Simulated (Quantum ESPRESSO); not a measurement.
**MnN: parallel and opposed starts**

Wanted: the moments of MnN and the energy of each order that was tried.

Method: PBEsol with U = 3.2 eV on Mn d (ortho-atomic projectors); plane waves with PseudoDojo 0.4.1 SR PBEsol standard potentials, no spin-orbit coupling, in Quantum ESPRESSO 7.5.

**1. The structure**

The structure is hexagonal, space group P6_3mc (No. 186). The conventional cell has a = 2.951 Å, b = 2.951 Å, c = 5.279 Å, α = 90.00°, β = 90.00°, γ = 120.00°. Nearest to Mn lie 4 N at 1.87 Å. Nearest to N lie 4 Mn at 1.87 Å. Farther neighbours and most contacts between anions are not listed.

As a file:

```
Mn N
1.0
     2.95076    0.00000    0.00000
    -1.47538    2.55544    0.00000
     0.00000    0.00000    5.27915
Mn N
2 2
Direct
  0.66667 0.33333 0.98777
  0.33333 0.66667 0.48777
  0.66667 0.33333 0.63423
  0.33333 0.66667 0.13423
```

The cell comes from Materials Project 2023-11-01, a database of computed structures, and need not be the stable phase.

The settings of this session are cheaper than careful work needs (see the inputs), so it shows what such settings give, not the properties of the crystal.

**2. Start 1: ferro ++**

The signs are those of the starting moments on the seeded atoms, the atoms that are given a moment.

ASE passes magmoms on as starting_magnetization. pw.x reads values of 1 or more as Bohr magnetons; where all are smaller, it reads them as fractions of the valence charge.

pw.py

```python
from ase import Atoms
from ase.calculators.espresso import Espresso, EspressoProfile

atoms = Atoms(['Mn', 'Mn', 'N', 'N'],
    cell=[[2.9507625, 0.0, 0.0],
         [-1.47538125, 2.55543528, 0.0],
         [0.0, 0.0, 5.279154]],
    scaled_positions=[[0.66666667, 0.33333333, 0.987772],
         [0.33333333, 0.66666667, 0.487772],
         [0.66666667, 0.33333333, 0.634228],
         [0.33333333, 0.66666667, 0.134228]],
    pbc=True,
    magmoms=[4.5, 4.5, 0.0, 0.0])
input_data = {
    'control': {'calculation': 'scf', 'prefix': 'pwscf', 'outdir': './tmp', 'disk_io': 'nowf'},
    'system': {'ecutwfc': 58.0, 'nbnd': 33, 'occupations': 'smearing', 'smearing': 'fd', 'degauss': 0.00734986, 'nspin': 2},
    'electrons': {'conv_thr': 8e-09, 'electron_maxstep': 150, 'mixing_beta': 0.3},
}
atoms.calc = Espresso(
    profile=EspressoProfile(command='mpirun -n 2 pw.x -nk 2', pseudo_dir='pseudo'),
    pseudopotentials={'N': 'N.upf', 'Mn': 'Mn.upf'},
    input_data=input_data,
    kpts=(8, 8, 4),
    koffset=(0, 0, 0),
    additional_cards=['HUBBARD {ortho-atomic}', 'U Mn-3d 3.2000'])
energy = atoms.get_potential_energy(force_consistent=True)
print(f'free energy: {energy:.6f} eV')
print('site moments (muB):', atoms.get_magnetic_moments().round(3))
```

espresso.pwi

```
&CONTROL
   calculation      = 'scf'
   outdir           = './tmp'
   prefix           = 'pwscf'
   disk_io          = 'nowf'
   pseudo_dir       = 'pseudo'
/
&SYSTEM
   nbnd             = 33
   ecutwfc          = 58.0
   occupations      = 'smearing'
   degauss          = 0.00734986
   smearing         = 'fd'
   nspin            = 2
   starting_magnetization(1) = 4.5
   starting_magnetization(2) = 0.0
   ntyp             = 2
   nat              = 4
   ibrav            = 0
/
&ELECTRONS
   electron_maxstep = 150
   conv_thr         = 8e-09
   mixing_beta      = 0.3
/
&IONS
/
&CELL
/
&FCP
/
&RISM
/
ATOMIC_SPECIES
Mn  54.938044 Mn.upf
N  14.007 N.upf

K_POINTS automatic
8 8 4  0 0 0

CELL_PARAMETERS angstrom
2.95076250000000 0.00000000000000 0.00000000000000
-1.47538125000000 2.55543528000000 0.00000000000000
0.00000000000000 0.00000000000000 5.27915400000000

ATOMIC_POSITIONS angstrom
Mn  1.4753812648 0.8518117515 5.2146005049  
Mn  -0.0000000148 1.7036235285 2.5750235049  
N  1.4753812648 0.8518117515 3.3481872831  
N  -0.0000000148 1.7036235285 0.7086102831  

HUBBARD {ortho-atomic}
U Mn-3d 3.2000
```

Command:

```sh
$ OMP_NUM_THREADS=1 python3 pw.py > pw.log
```

Log:

```text
AssertionError: ((2, 0), 30)
(pw.x finished, but the reader of ASE stopped at the Hubbard occupations in its output; the numbers below come from pw.x itself.)

--- espresso.pwo ---
Program PWSCF v.7.5 starts

Warning: card &CELL ignored
Warning: card &FCP ignored
Warning: card &RISM ignored

     Message from routine setup:
     using ibrav=0 with symmetry is DISCOURAGED, use correct ibrav instead

     K-points division:     npool     =       2
     Subspace diagonalization in iterative solution of the eigenvalue problem:

     G-vector sticks info
     --------------------
     sticks:   dense  smooth     PW     G-vecs:    dense   smooth      PW
     Sum         499     499    151                16183    16183    2697

     Using Slab Decomposition

     bravais-lattice index     =            0
     lattice parameter (alat)  =       5.5761  a.u.
     unit-cell volume          =     268.6334 (a.u.)^3
     number of atoms/cell      =            4
     number of atomic types    =            2
     number of electrons       =        40.00
     number of Kohn-Sham states=           33
     kinetic-energy cutoff     =      58.0000  Ry
     charge density cutoff     =     232.0000  Ry
     scf convergence threshold =      8.0E-09
     mixing beta               =       0.3000
     number of iterations used =            8  plain     mixing
     Exchange-correlation= PBESOL
                           (   1   4  10   8   0   0   0)
     Hubbard projectors: ortho-atomic
     Hubbard parameters of DFT+U (Dudarev formulation) in eV:
     U(Mn-3d) =  3.2000

     Internal variables: lda_plus_u =T, lda_plus_u_kind = 0

     Internal variables: orbital_resolved =F, hub_pot_fix =F, apply_U = F

     celldm(1)=   5.576133  celldm(2)=   0.000000  celldm(3)=   0.000000
     celldm(4)=   0.000000  celldm(5)=   0.000000  celldm(6)=   0.000000

     crystal axes: (cart. coord. in units of alat)
               a(1) = (   1.000000   0.000000   0.000000 )
               a(2) = (  -0.500000   0.866025   0.000000 )
               a(3) = (   0.000000   0.000000   1.789081 )

     reciprocal axes: (cart. coord. in units 2 pi/alat)
               b(1) = (  1.000000  0.577350 -0.000000 )
               b(2) = (  0.000000  1.154701  0.000000 )
               b(3) = (  0.000000 -0.000000  0.558946 )

     PseudoPot. # 1 for Mn read from file:
     Mn.upf
     Pseudo is Norm-conserving + core correction, Zval = 15.0
     Generated using ONCVPSP code by D. R. Hamann
     Using radial grid of 1448 points,  6 beta functions with:
                l(1) =   0
                l(2) =   0
                l(3) =   1
                l(4) =   1
                l(5) =   2
                l(6) =   2

     PseudoPot. # 2 for N  read from file:
     N.upf
     Pseudo is Norm-conserving + core correction, Zval =  5.0
     Generated using ONCVPSP code by D. R. Hamann
     Using radial grid of 1058 points,  4 beta functions with:
                l(1) =   0
                l(2) =   0
                l(3) =   1
                l(4) =   1

     atomic species   valence    mass     pseudopotential
     Mn               15.00    54.93804     Mn( 1.00)
     N                 5.00    14.00700     N ( 1.00)

     Starting magnetic structure
     atomic species   magnetization
     Mn              0.300
     N               0.000

     12 Sym. Ops. (no inversion) found ( 6 have fractional translation)

   Cartesian axes

     site n.     atom                  positions (alat units)
         1        Mn     tau(   1) = (   0.5000000   0.2886751   1.7672044  )
         2        Mn     tau(   2) = (  -0.0000000   0.5773503   0.8726638  )
         3        N      tau(   3) = (   0.5000000   0.2886751   1.1346855  )
         4        N      tau(   4) = (  -0.0000000   0.5773503   0.2401448  )

     number of k points=    30  Fermi-Dirac smearing, width (Ry)=  0.0073
                       cart. coord. in units 2pi/alat
        k(    1) = (   0.0000000   0.0000000   0.0000000), wk =   0.0039062
        k(    2) = (   0.0000000   0.0000000   0.1397365), wk =   0.0078125
        k(    3) = (   0.0000000   0.0000000  -0.2794730), wk =   0.0039062
        k(    4) = (   0.0000000   0.1443376   0.0000000), wk =   0.0234375
        k(    5) = (   0.0000000   0.1443376   0.1397365), wk =   0.0468750
        [... 25 further k-points ...]

     Dense  grid:    16183 G-vectors     FFT dimensions: (  27,  27,  50)

     Generating pointlists ...
     new r_m :   0.2609 (alat units)  1.4549 (a.u.) for type    1
     new r_m :   0.2609 (alat units)  1.4549 (a.u.) for type    2

     Initial potential from superposition of free atoms

     starting charge      39.9990, renormalised to      40.0000

     STARTING HUBBARD OCCUPATIONS:

     =================== HUBBARD OCCUPATIONS ===================
     ------------------------ ATOM    1 ------------------------
     Tr[ns(  1)] (up, down, total) =   5.00000  0.00000  5.00000
     Atomic magnetic moment for atom   1 =   5.00000
     [... lines left out ...]
     ------------------------ ATOM    2 ------------------------
     Tr[ns(  2)] (up, down, total) =   5.00000  0.00000  5.00000
     Atomic magnetic moment for atom   2 =   5.00000
     [... lines left out ...]
     Number of occupied Hubbard levels =   10.0000

     Atomic wfc used for Hubbard projectors are orthogonalized

     Starting wfcs are   28 randomized atomic wfcs +    5 random wfcs

     Self-consistent Calculation

     iteration #  1     ecut=    58.00 Ry     beta= 0.30
     Davidson diagonalization with overlap
     ethr =  1.00E-02,  avg # of iterations =  5.4

     =================== HUBBARD OCCUPATIONS ===================
     ------------------------ ATOM    1 ------------------------
     Tr[ns(  1)] (up, down, total) =   4.38359  0.42644  4.81003
     Atomic magnetic moment for atom   1 =   3.95715
     [... lines left out ...]
     ------------------------ ATOM    2 ------------------------
     Tr[ns(  2)] (up, down, total) =   4.38359  0.42644  4.81003
     Atomic magnetic moment for atom   2 =   3.95715
     [... lines left out ...]
     Number of occupied Hubbard levels =    9.6201

     total energy              =    -475.51725193 Ry
     estimated scf accuracy    <       1.40512531 Ry

     total magnetization       =     8.00 Bohr mag/cell
     absolute magnetization    =     8.28 Bohr mag/cell

     iteration #  2     ecut=    58.00 Ry     beta= 0.30
     Davidson diagonalization with overlap
     ethr =  3.51E-03,  avg # of iterations =  1.8

     total energy              =    -475.77670606 Ry
     estimated scf accuracy    <       0.12659128 Ry

     total magnetization       =     7.82 Bohr mag/cell
     absolute magnetization    =     8.12 Bohr mag/cell

     iteration #  3     ecut=    58.00 Ry     beta= 0.30
     Davidson diagonalization with overlap
     ethr =  3.16E-04,  avg # of iterations =  1.4

     total energy              =    -475.79684629 Ry
     estimated scf accuracy    <       0.04551614 Ry

     total magnetization       =     7.86 Bohr mag/cell
     absolute magnetization    =     8.17 Bohr mag/cell

     [... further iterations left out ...]

     iteration # 11     ecut=    58.00 Ry     beta= 0.30
     Davidson diagonalization with overlap
     ethr =  4.77E-09,  avg # of iterations =  2.0

     total energy              =    -475.80226360 Ry
     estimated scf accuracy    <       0.00000046 Ry

     total magnetization       =     7.43 Bohr mag/cell
     absolute magnetization    =     7.91 Bohr mag/cell

     iteration # 12     ecut=    58.00 Ry     beta= 0.30
     Davidson diagonalization with overlap
     ethr =  1.15E-09,  avg # of iterations =  2.4

     total energy              =    -475.80226941 Ry
     estimated scf accuracy    <       0.00000004 Ry

     total magnetization       =     7.41 Bohr mag/cell
     absolute magnetization    =     7.89 Bohr mag/cell

     iteration # 13     ecut=    58.00 Ry     beta= 0.30
     Davidson diagonalization with overlap
     ethr =  9.32E-11,  avg # of iterations =  1.7

     total energy              =    -475.80226939 Ry
     estimated scf accuracy    <          9.3E-09 Ry

     total magnetization       =     7.41 Bohr mag/cell
     absolute magnetization    =     7.90 Bohr mag/cell

     iteration # 14     ecut=    58.00 Ry     beta= 0.30
     Davidson diagonalization with overlap
     ethr =  2.32E-11,  avg # of iterations =  2.1

     Magnetic moment per site  (integrated on atomic sphere of radius R)
     atom   1 (R=0.261)  charge= 11.7231  magn=  3.0421
     atom   2 (R=0.261)  charge= 11.7231  magn=  3.0421
     atom   3 (R=0.261)  charge=  4.0731  magn= -0.1117
     atom   4 (R=0.261)  charge=  4.0731  magn= -0.1117

     End of self-consistent calculation

     =================== HUBBARD OCCUPATIONS ===================
     ------------------------ ATOM    1 ------------------------
     Tr[ns(  1)] (up, down, total) =   4.50482  0.81900  5.32383
     Atomic magnetic moment for atom   1 =   3.68582
     [... lines left out ...]
     ------------------------ ATOM    2 ------------------------
     Tr[ns(  2)] (up, down, total) =   4.50482  0.81900  5.32383
     Atomic magnetic moment for atom   2 =   3.68582
     [... lines left out ...]
     Number of occupied Hubbard levels =   10.6477

     [... lines left out ...]
     the Fermi energy is    15.1408 ev

!    total energy              =    -475.80226945 Ry
     estimated scf accuracy    <          1.0E-09 Ry
     smearing contrib. (-TS)   =      -0.00684324 Ry
     internal energy E=F+TS    =    -475.79542621 Ry

     The total energy is F=E-TS. E is the sum of the following terms:
     one-electron contribution =    -203.09807089 Ry
     hartree contribution      =     123.59873510 Ry
     xc contribution           =     -84.82544337 Ry
     ewald contribution        =    -311.72821522 Ry
     Hubbard energy            =       0.25756818 Ry

     total magnetization       =     7.41 Bohr mag/cell
     absolute magnetization    =     7.90 Bohr mag/cell

     convergence has been achieved in  14 iterations

=------------------------------------------------------------------------------=
   JOB DONE.
=------------------------------------------------------------------------------=
```

It took 44 s on 2 MPI ranks of Arm Neoverse V1, shared host; peak memory 0.29 GiB; 88 s of CPU time.

Spin moment in the atom's sphere by atom:

```csv
atom,spin moment in the atom's sphere (μB)
Mn1,3.04
Mn2,3.04
N3,-0.11
N4,-0.11
```

Read from the output:

```yaml
smearing_term_ts: 0.09311 eV
magnetization: 7.412 μB
absolute_magnetization: 7.897 μB
final_state: ferromagnetic
```

(Part 1 of 3 ends here.)

[Logs and program files are shortened in this print: banners, set-up blocks, solver, clock and traceback lines can be left out without a mark of their own.]

[Logs are printed without paths, hosts, clocks, repeated set-up lines and the standing remarks that a program may print on its own settings, such as how far it seeks lower states.]

[Hosts, paths, dates, database ids (printed as entryN), source tags and the programs' standing remarks are cut or masked in the printed files.]

[Where a cell is said to come from a database of computed structures, the database is the Materials Project.]
